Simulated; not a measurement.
# Na2MoO4 (Fd-3m): Na_i (6-fold void), q = +1

One charge state (+1) of a self-interstitial in Na2MoO4 (Fd-3m), run in a cell of 56 host atoms with 1 Na put in.

Main program and level: unnamed code; plane-wave PAW DFT, PBEsol; relaxation and single points of a defect supercell at fixed charge in a uniform background.

## (1) The structure

The cell holds 57 atoms: 17 Na, 8 Mo and 32 O. Cell: a = 9.086 Å, b = 9.086 Å, c = 9.086 Å, α = 90.0°, β = 90.0°, γ = 90.0°. It derives from Na2MoO4 (space group Fd-3m). Nearest the centre at fractional (0.397, 0.625, 0.353): Na57 at 0.00 Å, O36 at 1.98 Å, O54 at 1.98 Å, Mo20 at 1.99 Å, Mo22 at 1.99 Å, O49 at 2.19 Å, O26 at 2.19 Å, O30 at 2.37 Å. The cell carries charge +1.

Screening for the image-charge correction: ε∞ = 2.94, ε0 = 6.43, from a response run on this crystal (DFPT, PBEsol) at that run's own cell.

The cell's shortest repeat is 9.1 Å.

## (2) Geometry, PBEsol

Each atom starts 0.05 Å or so off its site in a random direction: a symmetric start keeps its symmetry, and would miss off-centre moves and Jahn–Teller distortions. Forces are taken at one point at (¼, ¼, ¼). The cell holds 1 electron fewer than the neutral one, with a uniform background that keeps it neutral on the whole.

qp1.relax/input.yaml reads:

```yaml
crystal:
  lattice:
    - [9.08573038, 0.0, 0.0]
    - [0.0, 9.08573038, 0.0]
    - [0.0, 0.0, 9.08573038]
  atoms:
    - { symbol: Na, position: [0.125, 0.125, 0.125] }
    - { symbol: Na, position: [0.125, 0.625, 0.625] }
    - { symbol: Na, position: [0.625, 0.125, 0.625] }
    - { symbol: Na, position: [0.625, 0.625, 0.125] }
    - { symbol: Na, position: [0.125, 0.375, 0.375] }
    - { symbol: Na, position: [0.125, 0.875, 0.875] }
    - { symbol: Na, position: [0.625, 0.375, 0.875] }
    - { symbol: Na, position: [0.625, 0.875, 0.375] }
    - { symbol: Na, position: [0.375, 0.375, 0.125] }
    - { symbol: Na, position: [0.375, 0.875, 0.625] }
    - { symbol: Na, position: [0.875, 0.375, 0.625] }
    - { symbol: Na, position: [0.875, 0.875, 0.125] }
    - { symbol: Na, position: [0.375, 0.125, 0.375] }
    - { symbol: Na, position: [0.375, 0.625, 0.875] }
    - { symbol: Na, position: [0.875, 0.125, 0.875] }
    - { symbol: Na, position: [0.875, 0.625, 0.375] }
    - { symbol: Mo, position: [0.0, 0.0, 0.5] }
    - { symbol: Mo, position: [0.0, 0.5, 0.0] }
    - { symbol: Mo, position: [0.5, 0.0, 0.0] }
    - { symbol: Mo, position: [0.5, 0.5, 0.5] }
    - { symbol: Mo, position: [0.25, 0.25, 0.75] }
    - { symbol: Mo, position: [0.25, 0.75, 0.25] }
    - { symbol: Mo, position: [0.75, 0.25, 0.25] }
    - { symbol: Mo, position: [0.75, 0.75, 0.75] }
    - { symbol: O, position: [0.36275759, 0.36275759, 0.86275759] }
    - { symbol: O, position: [0.36275759, 0.86275759, 0.36275759] }
    - { symbol: O, position: [0.86275759, 0.36275759, 0.36275759] }
    - { symbol: O, position: [0.86275759, 0.86275759, 0.86275759] }
    - { symbol: O, position: [0.38724241, 0.11275759, 0.11275759] }
    - { symbol: O, position: [0.38724241, 0.61275759, 0.61275759] }
    - { symbol: O, position: [0.88724241, 0.11275759, 0.61275759] }
    - { symbol: O, position: [0.88724241, 0.61275759, 0.11275759] }
    - { symbol: O, position: [0.11275759, 0.11275759, 0.38724241] }
    - { symbol: O, position: [0.11275759, 0.61275759, 0.88724241] }
    - { symbol: O, position: [0.61275759, 0.11275759, 0.88724241] }
    - { symbol: O, position: [0.61275759, 0.61275759, 0.38724241] }
    - { symbol: O, position: [0.11275759, 0.38724241, 0.11275759] }
    - { symbol: O, position: [0.11275759, 0.88724241, 0.61275759] }
    - { symbol: O, position: [0.61275759, 0.38724241, 0.61275759] }
    - { symbol: O, position: [0.61275759, 0.88724241, 0.11275759] }
    - { symbol: O, position: [0.13724241, 0.13724241, 0.86275759] }
    - { symbol: O, position: [0.13724241, 0.63724241, 0.36275759] }
    - { symbol: O, position: [0.63724241, 0.13724241, 0.36275759] }
    - { symbol: O, position: [0.63724241, 0.63724241, 0.86275759] }
    - { symbol: O, position: [0.13724241, 0.36275759, 0.63724241] }
    - { symbol: O, position: [0.13724241, 0.86275759, 0.13724241] }
    - { symbol: O, position: [0.63724241, 0.36275759, 0.13724241] }
    - { symbol: O, position: [0.63724241, 0.86275759, 0.63724241] }
    - { symbol: O, position: [0.38724241, 0.38724241, 0.38724241] }
    - { symbol: O, position: [0.38724241, 0.88724241, 0.88724241] }
    - { symbol: O, position: [0.88724241, 0.38724241, 0.88724241] }
    - { symbol: O, position: [0.88724241, 0.88724241, 0.38724241] }
    - { symbol: O, position: [0.36275759, 0.13724241, 0.63724241] }
    - { symbol: O, position: [0.36275759, 0.63724241, 0.13724241] }
    - { symbol: O, position: [0.86275759, 0.13724241, 0.13724241] }
    - { symbol: O, position: [0.86275759, 0.63724241, 0.63724241] }
  supercell: [1, 1, 1]
  defects:
    - { interstitial: { symbol: Na, position: [0.397476, 0.625, 0.352524] } }
total_charge: 1
basis:
  ecutwfc: 420
  xc_grid: 2
hamiltonian:
  xc: pbesol
kpoints:
  mp_grid: { grid: [1, 1, 1], shift: [0.25, 0.25, 0.25] }
scf:
  occupations: { method: fixed }
  max_iter: 60
output:
  forces: true
  charged_corrections: { epsilon: 2.94, static_epsilon: 6.43 }
relax:
  f_tol: 0.02
  max_steps: 80
  random_displacement: { amplitude: 0.05, seed: 7115 }
checkpoint:
  write: "../qp1.relax.run"
  compress: false
  write_wavefunctions: true
  write_every: 100000
```

On the command line:

```sh
$ dft run input.yaml --threads 4 --pin off --max-ram 7536MiB --backend cpu --events-out ev --progress --plain --runs-dir out
```

Numbers of over 12 decimals in the logs are rounded to 6 here.

The log of the run:

```text
[... repeated set-up lines and file paths are left out, and long positions are rounded to six places ...]
Engine: dft, x86_64-unknown-linux-gnu
Pseudopotentials: kind: paw
Pseudopotential: Na, paw, valence charge 9, recommended cutoff 420 eV (normal), Na.paw
Pseudopotential: Mo, paw, valence charge 14, recommended cutoff 420 eV (normal), Mo.paw
Pseudopotential: O, paw, valence charge 6, recommended cutoff 420 eV (normal), O.paw
Functional definition: PBEsol
  exchange = pbesol_x
  correlation = pbesol_c
Crystal: 57 atoms, lattice volume = 750.032 Å³
Basis set: ecut = 420 eV, 14771 PW (Γ), exchange–correlation on 128×128×128 points (8 copies of the dense FFT grid, shifted against one another)
Bands: 285, of which v1, the nominal top of the filled ones, is band 228 counted from 1 (227 counted from 0)
Symmetry: 1 space group operations
k-points: 1
Non-local potential: Na, projectors of the file, l = 0: 3, l = 1: 2, l = 2: 1
Non-local potential: Mo, projectors of the file, l = 0: 3, l = 1: 2, l = 2: 2, l = 3: 1
Non-local potential: O, projectors of the file, l = 0: 2, l = 1: 2, l = 2: 1
PAW form: soft (Blöchl's): semilocal exchange-correlation on the pseudo side does not see the compensation charge
PAW frozen core: Na, regenerated for the run's functional, and the local potential with it (the file was generated under x = pbe(κ = 0.804, μ = 0.219515), c = pbe(β = 0.066725))
PAW frozen core: Mo, regenerated for the run's functional, and the local potential with it (the file was generated under x = pbe(κ = 0.804, μ = 0.219515), c = pbe(β = 0.066725))
PAW frozen core: O, regenerated for the run's functional, and the local potential with it (the file was generated under x = pbe(κ = 0.804, μ = 0.219515), c = pbe(β = 0.066725))
PAW one-centre angular grid: Na, 110 points (default); XC on 64 Gauss nodes
PAW one-centre angular grid: Mo, 590 points (default); XC on 64 Gauss nodes
PAW one-centre angular grid: O, 110 points (default); XC on 64 Gauss nodes
Initial density: superposition of atomic densities (neutral atoms scaled as one to the charged cell's electrons: chi_scale 0, normalization atom), corrected by the library's trained network
Initial wavefunctions: pseudopotential atomic-orbital guess
Functional: x = pbesol(κ = 0.804, μ = 0.123457), c = pbesol(β = 0.046)
SCF iter   1: F=—  HF=-82252.759270 eV  |F-HF|=—  |Δ(HF+E_count)|=         —  Δρ=1.39e-2  dr2=1.84e0  ethr=1.77e-3  ⟨swp⟩=5.0  Hψ=824  notcnv=0  defer=54
preconditioner: auto → Resta (q_TF=auto, 2.511 Å⁻¹)  ε∞=3.6  [insulator: Δε(μ)=3.234 eV  Ē_g=16.008 eV  n_scr=202 (ndim 8)  ℏωp=25.7 eV  f_vac=0.049  ε∞_Penn≈3.6]
SCF iter   2: F=—  HF=-82252.530874 eV  |F-HF|=—  |Δ(HF+E_count)|=   2.28e-1  Δρ=8.79e-3  dr2=7.50e-1  ethr=4.03e-4  ⟨swp⟩=2.0  Hψ=432  notcnv=0  defer=53
SCF iter   3: F=—  HF=-82252.407405 eV  |F-HF|=—  |Δ(HF+E_count)|=   1.23e-1  Δρ=1.84e-3  dr2=5.22e-2  ethr=1.64e-4  ⟨swp⟩=2.0  Hψ=331  notcnv=0  defer=54
SCF iter   4: F=—  HF=-82252.390115 eV  |F-HF|=—  |Δ(HF+E_count)|=   1.73e-2  Δρ=1.21e-3  dr2=1.52e-2  ethr=1.14e-5  ⟨swp⟩=2.0  Hψ=361  notcnv=0  defer=55
SCF iter   5: F=—  HF=-82252.387876 eV  |F-HF|=—  |Δ(HF+E_count)|=   2.24e-3  Δρ=7.63e-4  dr2=5.63e-3  ethr=3.33e-6  ⟨swp⟩=3.0  Hψ=429  notcnv=0  defer=55
SCF iter   6: F=—  HF=-82252.395349 eV  |F-HF|=—  |Δ(HF+E_count)|=   7.47e-3  Δρ=2.15e-4  dr2=4.42e-4  ethr=1.23e-6  ⟨swp⟩=2.0  Hψ=356  notcnv=0  defer=55
SCF iter   7: F=—  HF=-82252.395375 eV  |F-HF|=—  |Δ(HF+E_count)|=   2.63e-5  Δρ=1.74e-4  dr2=2.60e-4  ethr=9.70e-8  ⟨swp⟩=2.0  Hψ=360  notcnv=0  defer=55
SCF iter   8: F=-82252.395344 eV  HF=-82252.395342 eV  |F-HF|=1.88e-6  |Δ(HF+E_count)|=   3.34e-5  Δρ=2.74e-5  dr2=4.91e-6  ethr=2.19e-9  ⟨swp⟩=3.0  Hψ=911  notcnv=0
SCF 1 converged in 8 iterations: F = -82252.395344 eV  dr2 = 4.91e-6
  greatest PAW one-centre occupation: 1.017 electrons in one spin orbital (limit 2), on the Na atom at site 56 (counted from 0), in its partial waves of l = 1
relax step   1: F+E_penalty+E_count = -82252.39534352 eV  Δ(F+E_penalty+E_count) = +0.000e0 eV  max|allowed force component| = 8.296e0 eV/Å  Δτ_max = 0.0000 Å  (8 SCF iters, dr2 threshold 1.00e-5 eV, accepted)
[... the SCF cycles and remarks between the steps are left out from here to the last step ...]
relax step   2: F+E_penalty+E_count = -82255.69596247 eV  Δ(F+E_penalty+E_count) = -3.301e0 eV  max|allowed force component| = 1.698e0 eV/Å  Δτ_max = 0.1935 Å  (7 SCF iters, dr2 threshold 1.00e-4 eV, accepted)
relax step   3: F+E_penalty+E_count = -82256.91126634 eV  Δ(F+E_penalty+E_count) = -1.215e0 eV  max|allowed force component| = 3.706e-1 eV/Å  Δτ_max = 0.1911 Å  (7 SCF iters, dr2 threshold 1.00e-4 eV, accepted)
relax step   4: F+E_penalty+E_count = -82257.14695743 eV  Δ(F+E_penalty+E_count) = -2.357e-1 eV  max|allowed force component| = 3.197e-1 eV/Å  Δτ_max = 0.2000 Å  (9 SCF iters, dr2 threshold 8.59e-6 eV, accepted)
relax step   5: F+E_penalty+E_count = -82257.20091438 eV  Δ(F+E_penalty+E_count) = -5.396e-2 eV  max|allowed force component| = 1.860e-2 eV/Å  Δτ_max = 0.0548 Å  (7 SCF iters, dr2 threshold 6.39e-6 eV, accepted)
iter 1 solved again at ethr=5.30e-10 eV; its pass at ethr=3.10e-3 eV (dr2=2.42e-6 eV) is discarded
SCF iter   1: F=—  HF=-82257.201392 eV  |F-HF|=—  |Δ(HF+E_count)|=         —  Δρ=2.22e-5  dr2=2.44e-6  ethr=5.30e-10  ⟨swp⟩=1.0  Hψ=689  notcnv=0  defer=53
SCF iter   2: F=—  HF=-82257.200915 eV  |F-HF|=—  |Δ(HF+E_count)|=   4.77e-4  Δρ=1.55e-5  dr2=1.44e-6  ethr=5.30e-10  ⟨swp⟩=2.0  Hψ=452  notcnv=0  defer=53
SCF iter   3: F=—  HF=-82257.200915 eV  |F-HF|=—  |Δ(HF+E_count)|=   3.93e-8  Δρ=7.64e-6  dr2=3.21e-7  ethr=3.16e-10  ⟨swp⟩=2.0  Hψ=314  notcnv=0  defer=53
SCF iter   4: F=—  HF=-82257.200915 eV  |F-HF|=—  |Δ(HF+E_count)|=   2.66e-7  Δρ=4.22e-6  dr2=1.30e-7  ethr=7.05e-11  ⟨swp⟩=2.0  Hψ=370  notcnv=0  defer=53
SCF iter   5: F=-82257.200915 eV  HF=-82257.200915 eV  |F-HF|=6.43e-8  |Δ(HF+E_count)|=   9.92e-8  Δρ=3.10e-6  dr2=7.38e-8  ethr=2.19e-11  ⟨swp⟩=3.0  Hψ=736  notcnv=0
SCF 6 converged in 5 iterations: F = -82257.200915 eV  dr2 = 7.38e-8
relax step   6: F+E_penalty+E_count = -82257.20091528 eV  Δ(F+E_penalty+E_count) = -9.062e-7 eV  max|allowed force component| = 1.863e-2 eV/Å  Δτ_max = 0.0000 Å  (5 SCF iters, accepted)
NSCF: frozen V_eff on 1 k-points
the band table was solved once a step of the walk had ended and its energy, with any forces and stress, was formed, with the checks that follow a solve (1141 applications of the Hamiltonian). They found nothing against the state; [...]
SCF converged after 5 iterations
Free energy (F): -82257.200915 eV
Harris-Foulkes:  -82257.200915 eV  (|F-HF|=6.43e-8)
Internal energy: -82257.200915 eV  (E = F + TS)
E sigma→0 (E₀):  -82257.200915 eV
Fermi energy:    4.404010 eV
--- Per-component energies (eV) ---
  E_band       = -5647.254110
  E_kinetic    = 11143.310210
  E_local      = -42763.877464  (includes V_loc(G=0)·N_el)
  E_nonlocal   = 4658.592518
  E_hartree    = 14950.790092
  E_xc         = -4426.094163
  E_vxc        = -5638.980673  (∫ρ·V_xc dr)
  E_paw        = -34320.433579  (= ΣΔE_a)
  E_vpaw       = -2947.958479  (= ΣTr[D̂ρ^β])
  E_aug_tail   = 0.079908  (compensation charges beyond the density's cutoff)
  E_ewald      = -31503.301839
  E_core_change = 3.733402  (= ΣΔE_core)
  E_smearing   = -0.000000  (= −TS)
  E_closure    = 0.000000  (closes the sum)
  E_deformation_potential = 14.272951  (in the stress; not in F)
  Σ components = -82257.200915   (vs F -82257.200915, Δ=0.00e0)
--- Forces (eV/Å), atoms counted from 1 ---
  atom   1  Na    -0.00347661     0.00883776     0.00177430
  atom   2  Na     0.00339073     0.00035623    -0.00197404
  [... 1 atom left out ...]
  atom   4  Na    -0.00307771     0.00096855     0.00211084
  [... 15 atoms left out ...]
  atom  20  Mo     0.00986097    -0.01863463     0.00710133
  [... 1 atom left out ...]
  atom  22  Mo    -0.00784414     0.01786786    -0.01042114
  [... 3 atoms left out ...]
  atom  26  O      0.01165464    -0.00983527     0.01251469
  [... 3 atoms left out ...]
  atom  30  O     -0.01090347     0.01297976    -0.00249065
  [... 5 atoms left out ...]
  atom  36  O     -0.01160634     0.01243649    -0.01570707
  [... 5 atoms left out ...]
  atom  42  O      0.00334501    -0.01384006     0.01153226
  [... 6 atoms left out ...]
  atom  49  O     -0.01285454     0.01043201    -0.01286236
  [... 4 atoms left out ...]
  atom  54  O      0.01554107    -0.01334359     0.01211787
  [... 2 atoms left out ...]
  atom  57  Na    -0.00307482     0.00058469     0.00267590
  max |Σ_I F_I| component: 7.30e-5 eV/Å
--- Charged-cell corrections in eV (Makov–Payne, q = +1.000 e, ε = 6.430) ---
  F (periodic)     = -82257.200915  (uncorrected; the corrections below are reported, never added to it)
  E_corr1          = +0.349668  (monopole, q²α_M/2εL)
  F Makov-Payne    = -82256.851247  (F + E_corr1; no measured alignment; for a localised charge, not one spread in a band: unchecked)
  no potential alignment in this run, which stands beside a crystal: run the host's input off dft write-host-input, and read the two finished runs by dft place-levels (neither reads a slab, a wire or a sheet, whose cell leaves a vacuum)
--- Band table (eV) ---
  k-point 0: bands = ["-56.1140", "-56.1135", "-55.7084", "-55.7079", [... 277 left out ...] "14.4062", "14.6007", "14.6504", "14.6984"]
--- Relaxed structure (6 steps of the walk, 6 accepted, 0 SCFs on fresh bases) ---
  F+E_penalty+E_count = -82257.20091528 eV   max|allowed force component| = 1.863e-2 eV/Å
  atoms:
    - { symbol: Na, position: [0.117556, 0.140468, 0.117242] }
    - { symbol: Na, position: [0.119509, 0.625016, 0.630842] }
    [... 1 atom left out ...]
    - { symbol: Na, position: [0.634068, 0.624810, 0.116648] }
    [... 15 atoms left out ...]
    - { symbol: Mo, position: [0.530609, 0.469856, 0.531369] }
    [... 1 atom left out ...]
    - { symbol: Mo, position: [0.219130, 0.780296, 0.219985] }
    [... 3 atoms left out ...]
    - { symbol: O, position: [0.341255, 0.874606, 0.340858] }
    [... 3 atoms left out ...]
    - { symbol: O, position: [0.408495, 0.592013, 0.624184] }
    [... 5 atoms left out ...]
    - { symbol: O, position: [0.626070, 0.590705, 0.410086] }
    [... 5 atoms left out ...]
    - { symbol: O, position: [0.126122, 0.658069, 0.341893] }
    [... 6 atoms left out ...]
    - { symbol: O, position: [0.409927, 0.375119, 0.409421] }
    [... 4 atoms left out ...]
    - { symbol: O, position: [0.340183, 0.659450, 0.124285] }
    [... 2 atoms left out ...]
    - { symbol: Na, position: [0.378402, 0.624447, 0.371524] }
```

It took 24 s on 4 threads of Intel Xeon 6975P-C (Granite Rapids), shared host; peak memory 1.5 GiB.

Relaxation path:

```csv
step,energy less that of the first step (eV),largest force component (eV/Å)
1,0.0000,8.2963
2,-3.3006,1.6982
3,-4.5159,0.3706
4,-4.7516,0.3197
5,-4.8056,0.0186
6,-4.8056,0.0186
```

The atoms that moved most (Å, from the sites as typed, ahead of the random displacement, the mean shift of all atoms taken out):

```csv
atom,dx,dy,dz,length
Mo20,0.278,-0.274,0.282,0.481
Mo22,-0.281,0.275,-0.276,0.481
O39,0.267,-0.264,0.272,0.464
O46,-0.271,0.266,-0.266,0.463
O54,-0.206,0.202,-0.121,0.312
O36,0.121,-0.200,0.204,0.310
O49,0.206,-0.110,0.198,0.306
O26,-0.196,0.108,-0.202,0.301
```

The largest force component ends at 0.0186 eV/Å, within the tolerance of 0.02 eV/Å. The energy fell by 4.81 eV, counted from the randomly displaced start.

Neighbours of Na57 at the end:

```csv
atom,distance (Å)
O54,2.295
O36,2.298
O49,2.309
O26,2.315
O42,2.328
O30,2.331
Mo20,2.448
Mo22,2.448
```

(Continued in part 2 of 2.)

[Logs are printed without paths, hosts, clocks, repeated set-up lines and the standing remarks that a program may print on its own settings, such as how far it seeks lower states.]

[Hosts, paths, dates, database ids (printed as entryN), source tags and the programs' standing remarks are cut or masked in the printed files.]

[A defect's name tells the site on which it was built; relaxed atoms can leave that site.]

[For some hosts the program warned that the k-mesh of the response run may be too coarse for force constants and the static dielectric constant; such warnings are not shown here.]
